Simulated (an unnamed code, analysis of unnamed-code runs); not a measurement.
**Where V_O puts its levels in the gap of SiO2 (P3_121)**

Charge states of V_O in SiO2 (P3_121), set against the band edges. Model: a cell of 72 host atoms with 1 O taken out.

Main program and level: unnamed code; place-levels on PBE runs: charge-transition levels and formation energies with image-charge correction and potential alignment at the atomic sites; PAW set soft_1.

This is a report of a sequence of runs, with most program output left out.

**1. The structure**

The cell holds 71 atoms: 24 Si and 47 O. Cell: a = 10.042 Å, b = 10.042 Å, c = 11.019 Å, α = 90.0°, β = 90.0°, γ = 120.0°. It derives from SiO2 (space group P3_121). Nearest the centre at fractional (0.293, 0.421, 0.564): Si10 at 1.63 Å, Si29 at 1.63 Å, O9 at 2.63 Å, O34 at 2.65 Å, O33 at 2.65 Å, O15 at 2.65 Å, O4 at 2.68 Å, O14 at 2.68 Å.

The host's dielectric constants go in as inputs: (2.49, 2.49, 2.52) for the electrons alone, (4.64, 4.64, 4.86) with the ions, computed on the host (DFPT, PBEsol, on the r2SCAN cell), and a cell off the functional's own equilibrium shifts the ionic part.

The cell's shortest repeat is 10.0 Å.

**2. The runs of each charge state**

Levels follow from differences of total energies between charge states, each relaxed by itself.

Each atom starts 0.05 Å or so off its site in a random direction. Forces are taken at the zone centre alone. The cell holds 1 electron fewer than the neutral one, with a uniform background that keeps it neutral on the whole. The electron count is odd, so at least one spin is unpaired; this run locks the moment at 1 μB.

The sampling was tested on the host first: at the k-points planned (1x1x1 Gamma-centred) its energy lies 0.001 eV an atom from the dense-mesh value, under the bound of 0.02 eV set for this test; that bounds the host's error, not the defect's.

One of the inputs; charge, spin and start change from state to state.

File qp1_M1.relax_smeared/input.yaml:

```yaml
crystal:
  lattice:
    - [10.04161212, 0.0, 0.0]
    - [-5.02080606, 8.69629119, 0.0]
    - [0.0, 0.0, 11.01850023]
  atoms:
    - { symbol: Si, position: [0.26176461, 0.26176461, 0.0] }
    - { symbol: Si, position: [0.0, 0.23823539, 0.33333333] }
[... 1 atom line left out ...]
    - { symbol: O, position: [0.1279374, 0.20722399, 0.39723509] }
[... 4 atom lines left out ...]
    - { symbol: O, position: [0.42071341, 0.29277601, 0.43609824] }
    - { symbol: Si, position: [0.26176461, 0.26176461, 0.5] }
    - { symbol: Si, position: [0.0, 0.23823539, 0.83333333] }
    - { symbol: Si, position: [0.23823539, 0.0, 0.66666667] }
[... 1 atom line left out ...]
    - { symbol: O, position: [0.07928659, 0.3720626, 0.73056842] }
    - { symbol: O, position: [0.20722399, 0.1279374, 0.60276491] }
[... 9 atom lines left out ...]
    - { symbol: O, position: [0.3720626, 0.57928659, 0.26943158] }
    - { symbol: O, position: [0.42071341, 0.79277601, 0.43609824] }
    - { symbol: Si, position: [0.26176461, 0.76176461, 0.5] }
[... 1 atom line left out ...]
    - { symbol: Si, position: [0.23823539, 0.5, 0.66666667] }
[... 3 atom lines left out ...]
    - { symbol: O, position: [0.20722399, 0.6279374, 0.60276491] }
    - { symbol: O, position: [0.3720626, 0.57928659, 0.76943158] }
[... 9 atom lines left out ...]
    - { symbol: O, position: [0.92071341, 0.29277601, 0.43609824] }
[... 5 atom lines left out ...]
    - { symbol: O, position: [0.57928659, 0.3720626, 0.73056842] }
[... 4 atom lines left out ...]
    - { symbol: Si, position: [0.5, 0.73823539, 0.33333333] }
[... 1 atom line left out ...]
    - { symbol: O, position: [0.6279374, 0.70722399, 0.39723509] }
[... 6 atom lines left out ...]
    - { symbol: Si, position: [0.5, 0.73823539, 0.83333333] }
[... 4 atom lines left out ...]
    - { symbol: O, position: [0.70722399, 0.6279374, 0.60276491] }
[... 1 atom line left out ...]
    - { symbol: O, position: [0.92071341, 0.79277601, 0.93609824] }
  host:
    repeats: [2, 2, 2]
    atoms:
      - { symbol: Si, position: [0.52352922, 0.52352922, 0.0] }
      - { symbol: Si, position: [0.0, 0.47647078, 0.66666667] }
      # ... 7 more atoms of the perfect host
total_charge: 1
basis:
  ecutwfc: 420
  xc_grid: 2
hamiltonian:
  xc: pbe
  pseudopotentials: { kind: paw, paw: { folder: soft_1 } }
kpoints:
  mp_grid: { grid: [1, 1, 1] }
magnetization:
  spin_polarized: true
  initial_magnetization: 1
  spin_locking: { lock_magnetization: hard }
scf:
  occupations: { method: fermi_dirac, width: 0.01 }
  max_iter: 60
output:
  forces: true
  charged_corrections:
    epsilon: [2.49, 2.49, 2.52]
    static_epsilon: [4.64, 4.64, 4.86]
    defect_position: [0.292776, 0.420713, 0.563902]
relax:
  f_tol: 0.01
  max_steps: 80
  random_displacement: { amplitude: 0.05, seed: 6547 }
checkpoint:
  write: "../qp1_M1.relax_smeared.run"
  compress: false
  write_wavefunctions: true
  write_every: 100000
```

Started as:

```console
> dft run input.yaml --threads 4 --pin off --max-ram 11304MiB --backend cpu --events-out ev --progress --plain --runs-dir out
```

The run of this state that the levels use, under PBE:

File qp1_M1.point/input.yaml:

```yaml
crystal:
  checkpoint: "../qp1_M1.relax_smeared.run"
  host: checkpoint
total_charge: 1
basis:
  ecutwfc: 420
  xc_grid: 2
hamiltonian:
  xc: pbe
  pseudopotentials: { kind: paw, paw: { folder: soft_1 } }
kpoints:
  mp_grid: { grid: [1, 1, 1] }
magnetization:
  spin_polarized: true
  initial_magnetization: 1
  spin_locking: { lock_magnetization: hard }
scf:
  occupations: { method: fermi_dirac, width: 0.01 }
  max_iter: 60
output:
  forces: true
  eigenvalues: true
  charged_corrections:
    epsilon: [2.49, 2.49, 2.52]
    static_epsilon: [4.64, 4.64, 4.86]
    defect_position: [0.292776, 0.420713, 0.563902]
  eigenstates: { localisation: true }
  populations: true
  efg: {}
checkpoint:
  read: "../qp1_M1.relax_smeared.run"
  write: "../qp1_M1.point.run"
  compress: false
  write_wavefunctions: false
  write_every: 100000
```

Relaxations under PBE at the zone centre alone; times on 4 threads of Arm Neoverse V1, shared host:

```tsv
charge	moment (μB)	occupations	outcome	steps	largest displacement against the far atoms (Å)	time
0	0	fermi-dirac	converged	9	0.56	52 s
+1	1	fermi-dirac	converged	12	0.41	2.5 min
+2	0	fermi-dirac	converged	24	1.47	2.3 min
```

Single points under PBE at the zone centre alone; times on 4 threads of Arm Neoverse V1, shared host:

```tsv
charge	moment (μB)	occupations	outcome	time
0	0	fermi-dirac	converged	5.8 s
+1	1	fermi-dirac	converged	16 s
+2	0	fermi-dirac	converged	5.7 s
```

Distances (Å) from the ideal centre to the nearest atoms after relaxation with PBE:

```tsv
charge	moment (μB)	1.	2.	3.	4.	5.	6.
0	0	Si 1.25	Si 1.39	O 2.19	O 2.37	O 2.43	O 2.46
+1	1	Si 1.59	Si 1.66	O 2.32	O 2.49	O 2.50	O 2.58
+2	0	Si 2.21	O 2.47	O 2.59	O 2.90	O 2.92	O 2.95
```

**3. place-levels, PBE**

A charged cell interacts with its images and the background, and its potential has another zero than the host's. place-levels removes the first by a point-charge model, screened by the static dielectric constant since the ions have relaxed around the charge, and the second by comparing potentials at atoms far from the defect.

The host is a run of the defect-free crystal in the same cutoffs, grids and k-points, so that basis and sampling errors cancel in part in the differences. Its band edges come from a run of the primitive cell that searches the zone for them. The host is run in a cell of 18 atoms on a matching mesh. Chemical potentials are energies per atom of O (O2 molecule), run with the same functional and cutoff.

File levels.point.yaml:

```yaml
host:
  run: host.point.run
  levels_from: { run: edges.point.run }
states: [q0.point.run, qp1_M1.point.run, qp2.point.run]
geometry_from:
  q0.point.run: q0.relax_smeared.run
  qp1_M1.point.run: qp1_M1.relax_smeared.run
  qp2.point.run: qp2.relax_smeared.run
  host.point.run: host.relax.run
chemical_potentials:
  O:
    energy: -564.975157
    dataset: <sha256 of the dataset>
epsilon: [2.49, 2.49, 2.52]
static_epsilon: [4.64, 4.64, 4.86]
vertical:
  - { from: qp1_M1.point.run, to: qp1_M1.point_neutral.run }
  - { from: qp2.point.run, to: qp2.point_neutral.run }
```

Started as:

```console
> dft place-levels levels.point.yaml -- --threads 4 --pin off --max-ram 11304MiB
```

It took 0.32 s on 4 threads of Arm Neoverse V1, shared host.

Levels between the charges placed, in eV above the valence top:

```tsv
	gap (eV)	(+2/+1)	(+1/0)
PBE	5.68	2.39	0.41
```

Corrections by state:

```tsv
charge	moment (μB)	image terms and alignment (eV)	band filling (eV)	ε used	over the lowest of its charge, as the program ranks them, band filling apart (eV)
+2	0.0	0.966	-	principal values (4.64, 4.64, 4.86)	0.000
+1	1.0	0.306	-	principal values (4.64, 4.64, 4.86)	0.000
0	0.0	0.000	-	-	0.000
```

The charged structures listed were also run neutral, and place-levels reads from each pair, by the potential or the spins, how wide the charge is by which they differ; that can be the carrier of either run.

```tsv
charge	rms radius (Å)	spread where it is widest against the cell (Å)	wide from (Å)	reading
+2	4.2	2.59	1.51	wide
+1	1.6	1.09	1.51	narrow
```

The neutral runs of these pairs need not share the spin of the lowest neutral state, and very wide values only mean spread over the cell.

From the program's caveats on the states, each cut to its opening words:

- charge +2: it parts from the run at its places by a charge that spreads by about 2.6 Å along one vector (1.5 Å or more is wide), by its potential at epsilon [2.49, 2.49, [...]
- charge +2, +1 (1 μB), 0: its only k-point is the zone centre, where a defect's energies can be off by tenths of an eV or more
- charge +2: its alignment with the host at atomic sites is doubtful: a part of the defect, Si at [0.2022, 0.5814, 0.7472], stands 3.00 Å off the defect's place or the [...]
- charge +2: the far atoms show a dipole or second moment of the defect's charge, for which the correction takes or leaves out 0.55 eV: further moments aren't read, and the [...]
- charge +1 (1 μB): its displacements don't fall off away from the defect: farther atoms stand 0.039 Å off the host's places
- charge 0: its displacements don't fall off away from the defect: farther atoms stand 0.07 Å off the host's places

The host's formation energy from the elements is -2.776 eV per atom; it sets how far the chemical potentials can move.

Limit set by the element alone; other compounds of these elements are not counted. Chemical potentials from the elements' reference states: O 0.00 eV, Si -8.33 eV. Formation energies (O-rich), with the Fermi level at the valence top and at the conduction bottom (gap 5.68 eV):

```tsv
charge	at valence top (eV)	at conduction bottom (eV)	correction included (eV)
+2	2.38	13.75	0.97
+1	4.77	10.45	0.31
0	5.18	5.18	0.00
```

```tsv
Fermi level (eV)	lowest formation energy (eV)
0.00	2.38
0.52	3.41
1.03	4.45
1.55	5.18
2.07	5.18
2.58	5.18
3.10	5.18
3.62	5.18
4.14	5.18
4.65	5.18
5.17	5.18
5.68	5.18
```

Limit set by the element alone; other compounds of these elements are not counted. Chemical potentials from the elements' reference states: Si 0.00 eV, O -4.16 eV. Formation energies (Si-rich), with the Fermi level at the valence top and at the conduction bottom (gap 5.68 eV):

```tsv
charge	at valence top (eV)	at conduction bottom (eV)	correction included (eV)
+2	-1.78	9.59	0.97
+1	0.61	6.29	0.31
0	1.02	1.02	0.00
```

```
Fermi level (eV)  lowest formation energy (eV)
            0.00                         -1.78
            0.52                         -0.75
            1.03                          0.28
            1.55                          1.02
            2.07                          1.02
            2.58                          1.02
            3.10                          1.02
            3.62                          1.02
            4.14                          1.02
            4.65                          1.02
            5.17                          1.02
            5.68                          1.02
```

**4. Another choice**

In this try the input is made faulty on purpose, to show what that does.

Another version of the file is tried.

levels.try0.yaml is levels.point.yaml with these lines changed:

```diff
-  run: host.point.run
+  run: q0.point.run
```

Started as:

```console
> dft place-levels levels.try0.yaml -- --threads 4 --pin off --max-ram 11304MiB
```

Wall time 0.01 s (4 threads of Arm Neoverse V1, shared host).

The change: a defect cell named as host.

The command refused this file.

**5. Another choice**

The levels are placed again with one choice changed, to see how much they rest on it.

levels.try1.yaml is levels.point.yaml with these lines changed:

```diff
-epsilon: [2.49, 2.49, 2.52]
-static_epsilon: [4.64, 4.64, 4.86]
+epsilon: 3.32
+static_epsilon: 6.27
```

Started as:

```console
> dft place-levels levels.try1.yaml -- --threads 4 --pin off --max-ram 11304MiB
```

Wall time 0.33 s (4 threads of Arm Neoverse V1, shared host).

The change: single dielectric constants in place of the tensors, a third over their means.

Levels in eV above the valence top; the changed ones are not the defect's:

```tsv
	gap (eV)	(+2/+1)	(+1/0)
changed	5.68	2.61	0.48
as set up	5.68	2.39	0.41
```

The largest shift is 0.23 eV.

**6. What came out**

| Quantity | Value |
| --- | --- |
| gap of the host | 5.68 eV (PBE) |
| level (plus 2/plus 1) | 2.39 eV above the valence top, not a change between lowest states |
| level (plus 1/0) | 0.41 eV above the valence top, not a change between lowest states |
| level (plus 2/0) | 1.40 eV above the valence top |
| lowest of the charges placed, just above the valence top (0.02 eV) | +2 |
| lowest of the charges placed, just below the conduction bottom (0.02 eV) | 0 |
| lowest formation energy at mid-gap of the charges run, O-rich | 5.18 eV |
| lowest formation energy at mid-gap of the charges run, Si-rich | 1.02 eV |

In words: Of the charges placed (0, +1 and +2), the lowest changes at 1.40 eV (+2/0) above the valence top, in a gap of 5.68 eV. (+2/0) passes over charge +1, which lies 0.99 eV above the two there; a lower structure or spin state of it, if missed, would change that. Charges above +2 and below 0 were not placed, so these runs say nothing of levels that involve them. States placed: +2 at 0 μB; +1 at 1 μB; 0 at 0 μB. Other spin states or structures, where not listed, weren't placed. The program doubts the alignment of potentials for at least one state, a sign that the cell is small. Keep in mind: sampling at the zone centre alone can move energies of charged and open-shell states by tenths of an eV or more in cells of this size; PBE makes the gap too small and tends to spread out bound carriers; where a gas molecule sets a chemical potential or the host's formation energy, its binding is uncorrected.

[Logs are printed without paths, hosts, clocks, repeated set-up lines and the standing remarks that a program may print on its own settings, such as how far it seeks lower states.]

[Hosts, paths, dates, database ids (printed as entryN), source tags and the programs' standing remarks are cut or masked in the printed files.]

[Where a table of states has a column of steps, it counts the stored structures, which are thinned; the runs took as many ionic steps or more.]

[A defect's name tells the site on which it was built; relaxed atoms can leave that site.]

[For some hosts the program warned that the k-mesh of the response run may be too coarse for force constants and the static dielectric constant; such warnings are not shown here.]
